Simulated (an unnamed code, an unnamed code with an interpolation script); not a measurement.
Rows from a G0W0 calculation on KSnSb (P6_3mc) (unnamed code; G0W0 on LDA, plane waves, PAW; PAW set soft_1; 6×6×2 mesh, 724 empty bands, screening to 130 eV, PAW set soft_1 files), in eV. Spin-orbit coupling is left out.

```csv
row,k,band,start,Σx,Σc at the solution,Vxc
A,Γ,v1,6.408,-12.623,-0.403,-12.947
B,Γ,c3,8.764,-7.717,-3.995,-11.988
C,Γ,c1,6.766,-9.090,-2.760,-11.957
D,Γ,v4,5.870,-14.237,0.506,-13.504
E,Γ,c2,7.387,-9.319,-3.707,-13.317
F,Γ,v2,5.942,-14.387,0.491,-13.662
```

Question: Give the quasiparticle energies and the shift of each level.

The quasiparticle equation reads E = start + Σx + Σc(E) − Vxc.

```csv
row,E (eV),shift (eV)
A,6.329,−0.079
B,9.040,+0.275
C,6.873,+0.107
D,5.643,−0.227
E,7.679,+0.292
F,5.709,−0.233
```

The gap over the computed points goes from 0.36 eV to 0.54 eV.

Limits: not at the basis limit; no spin-orbit coupling; coarse k mesh.

The run (unnamed code, G0W0, LDA, KSnSb, 6 atoms, k-mesh 6×6×2, cutoff 420 eV, 724 empty bands, screening cutoff 130 eV, contour deformation) took 2.3 min on 1 × NVIDIA H100 80GB HBM3 (shared by up to 6 runs) with 2 threads of AMD EPYC 7R13 (Zen 3), shared host.

[Paths, hosts, dates, memory and timing lines, banners, echoed tables and standing remarks are left out of the program output.]

[Logs are printed without paths, hosts, clocks, repeated set-up lines and the standing remarks that a program may print on its own settings, such as how far it seeks lower states.]

[Runs of the session that timed out or met a known fault of the program may be left out.]

[Hosts, paths, dates, database ids (printed as entryN), source tags and the programs' standing remarks are cut or masked in the printed files.]
